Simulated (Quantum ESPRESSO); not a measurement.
# SiC (Moissanite 3C): phonons by level of theory, part 3 of 5

Aim: how far do the phonons of SiC (Moissanite 3C) hang on the functional and the potentials?

Quantum ESPRESSO 7.5; DFT LDA, scalar-relativistic, plane waves, PseudoDojo norm-conserving pseudopotentials.

So far, mean static dielectric tensor (ions relaxed, fixed cell): step 6 (zone-centre analysis) 10.2.

**9. Ground state, PBE, PseudoDojo NC**

Level of this step: DFT PBE, scalar-relativistic, plane waves, PseudoDojo norm-conserving pseudopotentials (Quantum ESPRESSO).

Contents of scf.in:

```
&control
   calculation = 'scf'
   prefix = 'x'
   outdir = './tmp'
   pseudo_dir = './pseudo'
   tprnfor = .true.
   tstress = .true.
/
&system
   ibrav = 0
   nat = 2
   ntyp = 2
   ecutwfc = 82.0
   occupations = 'fixed'
   nbnd = 6
/
&electrons
   conv_thr = 1.0d-12
   mixing_beta = 0.7
   electron_maxstep = 100
/
ATOMIC_SPECIES
 Si     28.0850  Si.upf
 C      12.0110  C.upf
CELL_PARAMETERS angstrom
    -2.189959339    0.000000000    2.189959339
     0.000000000    2.189959339    2.189959339
    -2.189959339    2.189959339    0.000000000
ATOMIC_POSITIONS crystal
 Si     0.000000000   0.000000000   0.000000000
 C      0.250000000   0.250000000   0.250000000
K_POINTS automatic
 12 12 12 0 0 0
```

On the command line:

```sh
$ OMP_NUM_THREADS=1 mpirun -n 4 pw.x -nk 4 -in scf.in > scf.out
```

Output:

```text
[banners, grids, parts of the stress and lines that vanish by symmetry left out]
[banner, memory and clock lines left out]
Program PWSCF v.7.5

[...]
kinetic-energy cutoff     =      82.0000  Ry
     charge density cutoff     =     328.0000  Ry
     scf convergence threshold =      1.0E-12
[...]
Exchange-correlation= PBE
                           (   1   4   3   4   0   0   0)
[...]
24 Sym. Ops. (no inversion) found
[...]
number of k points=    72
[...]
c_bands:  1 eigenvalues not converged
     c_bands:  1 eigenvalues not converged
[...]
End of self-consistent calculation
[...]
highest occupied, lowest unoccupied level (ev):     9.3061   10.6823
!    total energy              =     -20.54032193 Ry
[...]
convergence has been achieved in  22 iterations
[...]
atom    1 type  1   force =     0.00000000   -0.00000000    0.00000000
     atom    2 type  2   force =    -0.00000000    0.00000000   -0.00000000
     Total force =     0.000000     Total SCF correction =     0.000000
[...]
total   stress  (Ry/bohr**3)                   (kbar)     P=       -0.66
[...]
XML data file, charge density, pseudopotentials, collected wavefunctions
```

The job ended after 6.5 s (4 MPI ranks of AMD EPYC 7B13 (Zen 3), shared host).

This step gave:

```
pressure : -0.066 GPa
```

**10. Zone-centre response, PBE, PseudoDojo NC**

It starts from a fresh copy of the ground state of step 9.

Contents of ph.in:

```
phonons
&inputph
   prefix = 'x'
   outdir = './tmp'
   fildyn = 'g.dyn'
   tr2_ph = 1.0d-18
   epsil = .true.
/
0.000000000000 0.000000000000 0.000000000000
```

On the command line:

```sh
$ OMP_NUM_THREADS=1 mpirun -n 4 ph.x -nk 4 -in ph.in > ph.out
```

Output:

```text
[banners, grids, parts of the stress and lines that vanish by symmetry left out]
[banner, memory and clock lines left out]
Program PHONON v.7.5

[...]
Exchange-correlation= PBE
                           (   1   4   3   4   0   0   0)
[...]
kinetic-energy cut-off    =      82.0000  Ry
     charge density cut-off    =     328.0000  Ry
     convergence threshold     =      1.0E-18
[...]
Exchange-correlation= PBE
                           (   1   4   3   4   0   0   0)
[...]
q = (   0.0000000   0.0000000   0.0000000 )
     25 Sym.Ops. (with q -> -q+G )
     G cutoff =  284.5863  (  14211 G-vectors)     FFT grid: ( 36, 36, 36)
     number of k points=    72
[...]
Mode symmetry, T_d (-43m)  point group:
[...]
Dielectric constant
[...]
End of electric fields calculation
          Dielectric constant in cartesian axis
          (       6.965009221      -0.000000000       0.000000000 )
[...]
Ey  (       -0.00000        2.68910        0.00000 )
      Ez  (       -0.00000        0.00000        2.68910 )
           atom    2  C     Mean Z*:       -2.69043
      Ex  (       -2.69043        0.00000        0.00000 )
      Ey  (        0.00000       -2.69043        0.00000 )
      Ez  (        0.00000        0.00000       -2.69043 )
          Effective charges Sum: Mean:       -0.00132
[...]
Effective charges (d Force / dE) in cartesian axis with asr applied:
           atom    1  Si    Mean Z*:        2.68977
[...]
atom    2  C     Mean Z*:       -2.68977
[...]
q = (    0.000000000   0.000000000   0.000000000 )
[...]
freq (    1) =      -0.048039 [THz] =      -1.602401 [cm-1]
     freq (    2) =      -0.048039 [THz] =      -1.602401 [cm-1]
     freq (    3) =      -0.048039 [THz] =      -1.602401 [cm-1]
     freq (    4) =      23.294676 [THz] =     777.026760 [cm-1]
     freq (    5) =      23.294676 [THz] =     777.026760 [cm-1]
     freq (    6) =      23.294676 [THz] =     777.026760 [cm-1]
[...]
Mode symmetry, T_d (-43m)  point group:
     freq (   1-   3) =         -1.6  [cm-1]   --> T_2  G_15 P_4   I+R
     freq (   4-   6) =        777.0  [cm-1]   --> T_2  G_15 P_4   I+R
```

The job ended after 39 s (4 MPI ranks; 2.6 min of CPU time).

This step gave:

* miss of the charge sum rule: 0.001330 e
* largest acoustic frequency at the zone centre before the sum rule: -1.6 cm⁻¹
* highest optical zone-centre mode (no LO-TO term): 777.0 cm⁻¹
* lowest optical zone-centre mode: 777.0 cm⁻¹
* mean high-frequency dielectric constant: 6.965
* largest Born charge in size (third of the trace): 2.690 e

Born charge (rows field, columns displacement), before the sum rule (e), principal values of the symmetric part by kind of site:

```
atom  atoms with these values    low  middle   high   mean
 Si1                        1   2.69    2.69   2.69   2.69
  C2                        1  -2.69   -2.69  -2.69  -2.69
```

In full for C2:

```
-2.69  0.00  0.00
 0.00 -2.69  0.00
 0.00  0.00 -2.69
```

The acoustic modes at Γ come out as far as 1.6 cm⁻¹ from zero, where they should vanish, a small numerical error; the Born charges miss their sum rule by 0.0013 e, which is good.

**11. Modes with the sum rule, PBE, PseudoDojo NC**

Contents of dynmat.in:

```
&input
   fildyn = 'g.dyn'
   asr = 'simple'
   fileig = 'dynmat.eig'
   lperm = .true.
/
```

On the command line:

```sh
$ dynmat.x -in dynmat.in > dynmat.out
```

Output:

```text
[banners, grids, parts of the stress and lines that vanish by symmetry left out]
[banner, memory and clock lines left out]
Program DYNMAT v.7.5

     Reading Dynamical Matrix from file g.dyn
     ...Force constants read
     ...epsilon and Z* read
     A direction for q was not specified:TO-LO splitting will be absent

     Polarizability (A^3 units)
     multiply by 0.334634 for Clausius-Mossotti correction
         9.971016   -0.000000    0.000000
        -0.000000    9.971016   -0.000000
[...]
IR activities are in (D/A)^2/amu units

# mode   [cm-1]    [THz]      IR
    1      0.00    0.0000    0.0000
    2      0.00    0.0000    0.0000
    3      0.00    0.0000    0.0000
    4    777.03   23.2948   19.8402
    5    777.03   23.2948   19.8402
    6    777.03   23.2948   19.8402

Electronic dielectric permittivity tensor (relative, adimensional)
[...]
... with zone-center polar mode contributions
[...]
-0.000000   10.301454   -0.000000
         0.000000   -0.000000   10.301454
```

The job ended after 0.59 s (1 thread).

This step gave:

* mean static dielectric constant: 10.30

Unit eigenvectors of the mass-weighted matrix after the sum rule; no LO-TO term. Modes at Γ, with each element's share of the kinetic energy:

```
mode  frequency (cm⁻¹)  symmetry  Si %  C %
   1               0.0  acoustic    70   30
   2               0.0  acoustic    70   30
   3               0.0  acoustic    70   30
   4             777.0        T2    30   70
   5             777.0        T2    30   70
   6             777.0        T2    30   70
```

With PBE and PseudoDojo NC the highest optical mode lies at 777 cm⁻¹, -2.6 % from the first level, in a cell 3.8 % larger.

**12. Check by a frozen phonon, PBE, PseudoDojo NC**

The atoms are moved along one mode, by 0.015 Å at most in any Cartesian component, and the restoring forces give its frequency without the response code: a check of the response kernel of this functional.

Contents of frozen.in:

```
&control
   calculation = 'scf'
   prefix = 'x'
   outdir = './tmp'
   pseudo_dir = './pseudo'
   tprnfor = .true.
/
&system
   ibrav = 0
   nat = 2
   ntyp = 2
   ecutwfc = 82.0
   occupations = 'fixed'
   nbnd = 6
/
&electrons
   conv_thr = 1.0d-11
   mixing_beta = 0.7
   electron_maxstep = 100
/
ATOMIC_SPECIES
 Si     28.0850  Si.upf
 C      12.0110  C.upf
CELL_PARAMETERS angstrom
    -2.189959339    0.000000000    2.189959339
     0.000000000    2.189959339    2.189959339
    -2.189959339    2.189959339    0.000000000
ATOMIC_POSITIONS crystal
 Si     0.001464635  -0.001464635  -0.001464635
 C      0.246575279   0.253424721   0.253424721
K_POINTS automatic
 12 12 12 0 0 0
```

On the command line:

```sh
$ OMP_NUM_THREADS=1 mpirun -n 4 pw.x -nk 4 -in frozen.in > frozen.out
```

Output:

```text
[banner, memory and clock lines left out]
Program PWSCF v.7.5

     Message from routine setup:
     using ibrav=0 with symmetry is DISCOURAGED, use correct ibrav instead

     G-vector sticks info

     bravais-lattice index     =            0
     lattice parameter (alat)  =       5.8526  a.u.
     unit-cell volume          =     141.7538 (a.u.)^3
     number of atoms/cell      =            2
     number of atomic types    =            2
     number of electrons       =         8.00
     number of Kohn-Sham states=            6
     kinetic-energy cutoff     =      82.0000  Ry
     charge density cutoff     =     328.0000  Ry
     scf convergence threshold =      1.0E-11
     mixing beta               =       0.7000
     number of iterations used =            8  plain     mixing
     Exchange-correlation= PBE
                           (   1   4   3   4   0   0   0)

     celldm(1)=   5.852614  celldm(2)=   0.000000  celldm(3)=   0.000000
     celldm(4)=   0.000000  celldm(5)=   0.000000  celldm(6)=   0.000000

     crystal axes: (cart. coord. in units of alat)
               a(1) = (  -0.707107   0.000000   0.707107 )
               a(2) = (   0.000000   0.707107   0.707107 )
               a(3) = (  -0.707107   0.707107   0.000000 )

     reciprocal axes: (cart. coord. in units 2 pi/alat)
               b(1) = ( -0.707107 -0.707107  0.707107 )
               b(2) = (  0.707107  0.707107  0.707107 )
               b(3) = ( -0.707107  0.707107 -0.707107 )

     PseudoPot. # 1 for Si read from file:
     ./pseudo/Si.upf
     Pseudo is Norm-conserving + core correction, Zval =  4.0
     Using radial grid of 1510 points,  6 beta functions with:
                l(1) =   0
                l(2) =   0
                l(3) =   1
                l(4) =   1
                l(5) =   2
                l(6) =   2

     PseudoPot. # 2 for C  read from file:
     ./pseudo/C.upf
     Pseudo is Norm-conserving + core correction, Zval =  4.0
     Using radial grid of 1248 points,  4 beta functions with:
                l(1) =   0
                l(2) =   0
                l(3) =   1
                l(4) =   1

     atomic species   valence    mass     pseudopotential
     Si                4.00    28.08500     Si( 1.00)
     C                 4.00    12.01100     C ( 1.00)

      4 Sym. Ops. (no inversion) found

   Cartesian axes

     site n.     atom                  positions (alat units)
         1        Si     tau(   1) = (  -0.0000000  -0.0020713  -0.0000000  )
         2        C      tau(   2) = (  -0.3535534   0.3583967   0.3535534  )

     number of k points=   280

     Number of k-points >= 100: set verbosity='high' to print them.

     Dense  grid:    14211 G-vectors     FFT dimensions: (  36,  36,  36)

     Initial potential from superposition of free atoms

     starting charge       7.9993, renormalised to       8.0000
     Starting wfcs are    8 randomized atomic wfcs

     per-process dynamical memory:    25.7 Mb

     Self-consistent Calculation

     iteration #  1     ecut=    82.00 Ry     beta= 0.70
     Davidson diagonalization with overlap
     ethr =  1.00E-02,  avg # of iterations =  3.6

     total energy              =     -20.38531758 Ry
     estimated scf accuracy    <       0.42717272 Ry

     iteration #  2     ecut=    82.00 Ry     beta= 0.70
     Davidson diagonalization with overlap
     ethr =  5.34E-03,  avg # of iterations =  2.0

     total energy              =     -20.51769899 Ry
     estimated scf accuracy    <       0.15047997 Ry

     iteration #  3     ecut=    82.00 Ry     beta= 0.70
     Davidson diagonalization with overlap
     ethr =  1.88E-03,  avg # of iterations =  1.7

     total energy              =     -20.53749103 Ry
     estimated scf accuracy    <       0.00325447 Ry

     iteration #  4     ecut=    82.00 Ry     beta= 0.70
     Davidson diagonalization with overlap
     ethr =  4.07E-05,  avg # of iterations =  5.5

     total energy              =     -20.53951726 Ry
     estimated scf accuracy    <       0.00307891 Ry

     iteration #  5     ecut=    82.00 Ry     beta= 0.70
     Davidson diagonalization with overlap
     ethr =  3.85E-05,  avg # of iterations =  1.9

     total energy              =     -20.53995308 Ry
     estimated scf accuracy    <       0.00004436 Ry

     iteration #  6     ecut=    82.00 Ry     beta= 0.70
     Davidson diagonalization with overlap
     c_bands:  1 eigenvalues not converged
     c_bands:  1 eigenvalues not converged
     ethr =  5.54E-07,  avg # of iterations =  6.0

     total energy              =     -20.54000267 Ry
     estimated scf accuracy    <       0.00003619 Ry

     iteration #  7     ecut=    82.00 Ry     beta= 0.70
     Davidson diagonalization with overlap
     c_bands:  1 eigenvalues not converged
     ethr =  4.52E-07,  avg # of iterations =  1.7

     total energy              =     -20.54000611 Ry
     estimated scf accuracy    <       0.00000162 Ry

     iteration #  8     ecut=    82.00 Ry     beta= 0.70
     Davidson diagonalization with overlap
     ethr =  2.02E-08,  avg # of iterations =  3.3

     total energy              =     -20.54000722 Ry
     estimated scf accuracy    <       0.00000041 Ry

     iteration #  9     ecut=    82.00 Ry     beta= 0.70
     Davidson diagonalization with overlap
     ethr =  5.16E-09,  avg # of iterations =  1.0

     total energy              =     -20.54000719 Ry
     estimated scf accuracy    <       0.00000012 Ry

     iteration # 10     ecut=    82.00 Ry     beta= 0.70
     Davidson diagonalization with overlap
     ethr =  1.53E-09,  avg # of iterations =  2.0

     total energy              =     -20.54000721 Ry
     estimated scf accuracy    <          4.0E-09 Ry

     iteration # 11     ecut=    82.00 Ry     beta= 0.70
     Davidson diagonalization with overlap
     ethr =  5.03E-11,  avg # of iterations =  3.2

     End of self-consistent calculation

     Number of k-points >= 100: set verbosity='high' to print the bands.

     highest occupied, lowest unoccupied level (ev):     9.4060   10.6809

!    total energy              =     -20.54000721 Ry
     estimated scf accuracy    <          8.2E-13 Ry

     The total energy is the sum of the following terms:
     one-electron contribution =       5.47618628 Ry
     hartree contribution      =       2.34500885 Ry
     xc contribution           =      -7.53550196 Ry
     ewald contribution        =     -20.82570038 Ry

     convergence has been achieved in  11 iterations

     Forces acting on atoms (cartesian axes, Ry/au):

     atom    1 type  1   force =     0.00000000    0.01554961    0.00000000
     atom    2 type  2   force =    -0.00000000   -0.01554961   -0.00000000

     Total force =     0.021990     Total SCF correction =     0.000000

     XML data file, charge density, pseudopotentials, collected wavefunctions
```

Wall time 11 s (4 MPI ranks); 44 s of CPU time.

Read from the output:

```
gap on the k-mesh              : 1.275 eV
frequency from the forces      : 776.8 cm⁻¹
frequency from linear response : 777 cm⁻¹
```

The forces give 776.8 cm⁻¹ against 777.0 cm⁻¹ from linear response after the sum rule.

**13. Relaxing the cell and atoms, Wu-Cohen GGA, GBRV ultrasoft**

The potential files change with the level, under the same file names as before; they were made for another functional, which input_dft overrides.

This step: DFT Wu-Cohen GGA, scalar-relativistic, plane waves, GBRV ultrasoft pseudopotentials (Quantum ESPRESSO 7.5).

Contents of relax.in:

```
&control
   calculation = 'vc-relax'
   prefix = 'x'
   outdir = './tmp'
   pseudo_dir = './pseudo'
   tprnfor = .true.
   tstress = .true.
   forc_conv_thr = 2.0d-05
   etot_conv_thr = 1.0d-07
   nstep = 40
/
&system
   ibrav = 0
   nat = 2
   ntyp = 2
   ecutwfc = 54
   ecutrho = 324.0
   input_dft = 'wc'
   occupations = 'fixed'
   nbnd = 6
/
&electrons
   conv_thr = 1.0d-11
   mixing_beta = 0.7
   electron_maxstep = 100
/
&ions
/
&cell
   press_conv_thr = 0.2
/
ATOMIC_SPECIES
 Si     28.0850  Si.upf
 C      12.0110  C.upf
CELL_PARAMETERS angstrom
    -2.162793328    0.000000000    2.162793328
     0.000000000    2.162793328    2.162793328
    -2.162793328    2.162793328    0.000000000
ATOMIC_POSITIONS crystal
 Si     0.000000000   0.000000000   0.000000000
 C      0.250000000   0.250000000   0.250000000
K_POINTS automatic
 10 10 10 0 0 0
```

On the command line:

```sh
$ OMP_NUM_THREADS=1 mpirun -n 4 pw.x -nk 4 -in relax.in > relax.out
```

Output:

```text
[banners, grids, parts of the stress and lines that vanish by symmetry left out]
[banner, memory and clock lines left out]
Program PWSCF v.7.5

[...]
Exchange-correlation= WC
                           (   1   4  11   4   0   0   0)
[...]
kinetic-energy cutoff     =      54.0000  Ry
     charge density cutoff     =     324.0000  Ry
     scf convergence threshold =      1.0E-11
[...]
energy convergence thresh.=      1.0E-07
     force convergence thresh. =      2.0E-05
     press convergence thresh. =      2.0E-01
     Exchange-correlation= WC
                           (   1   4  11   4   0   0   0)
[...]
24 Sym. Ops. (no inversion) found
[...]
number of k points=    47
[...]
End of self-consistent calculation
[...]
highest occupied, lowest unoccupied level (ev):     9.7016   10.9397
!    total energy              =     -21.08745796 Ry
[...]
kinetic-energy cutoff     =      54.0000  Ry
     charge density cutoff     =     324.0000  Ry
     scf convergence threshold =      1.0E-13
[...]
press convergence thresh. =      2.0E-01
     Exchange-correlation= WC
                           (   1   4  11   4   0   0   0)
[...]
24 Sym. Ops. (no inversion) found
[...]
number of k points=    47
[...]
c_bands:  1 eigenvalues not converged
[...]
End of self-consistent calculation
[...]
highest occupied, lowest unoccupied level (ev):     9.3554   10.6168
!    total energy              =     -21.08825640 Ry
[...]
convergence has been achieved in  12 iterations
[...]
atom    1 type  1   force =    -0.00000000   -0.00000000    0.00000000
     atom    2 type  2   force =    -0.00000000   -0.00000000    0.00000000
     Total force =     0.000000     Total SCF correction =     0.000000
[...]
total   stress  (Ry/bohr**3)                   (kbar)     P=        0.02
[...]
XML data file, charge density, pseudopotentials, collected wavefunctions
```

Run time: 8.6 s. Hardware: 4 MPI ranks; 34 s of CPU time.

The steps of the relaxation:

```
step  energy less that of the first step (eV)  largest force (eV/Å)  pressure (GPa)  volume (Å³)
   1                                   0.0000                0.0000            6.33        20.23
   2                                  -0.0105                0.0000           -1.04        20.89
   3                                  -0.0108                0.0000           -0.04        20.80
   4                                  -0.0108                0.0000            0.00        20.79
   5                                  -0.0109                0.0000            0.00        20.79
```

```
conventional cell, symmetrised  before  after  change
                         a (Å)   4.326  4.365  +0.9 %
                         b (Å)   4.326  4.365  +0.9 %
                         c (Å)   4.326  4.365  +0.9 %
              volume (Å³/atom)   10.12  10.40  +2.8 %
```

Final coordinates:

```
CELL_PARAMETERS angstrom
-2.18261 0.00000 2.18261
0.00000 2.18261 2.18261
-2.18261 2.18261 0.00000
ATOMIC_POSITIONS crystal
Si 0.00000 0.00000 0.00000
C 0.25000 0.25000 0.25000
```

Read from the output:

- volume per atom: 10.40 Å³
- pressure: 0.002 GPa
- gap on the k-mesh: 1.261 eV

The volume changes by +2.8 % from the cell with which this run began.

(Part 3 of 5 ends here.)

[Host names and launcher messages were left out of these logs when they were recorded.]

[Logs are printed without paths, hosts, clocks, repeated set-up lines and the standing remarks that a program may print on its own settings, such as how far it seeks lower states.]

[Hosts, paths, dates, database ids (printed as entryN), source tags and the programs' standing remarks are cut or masked in the printed files.]
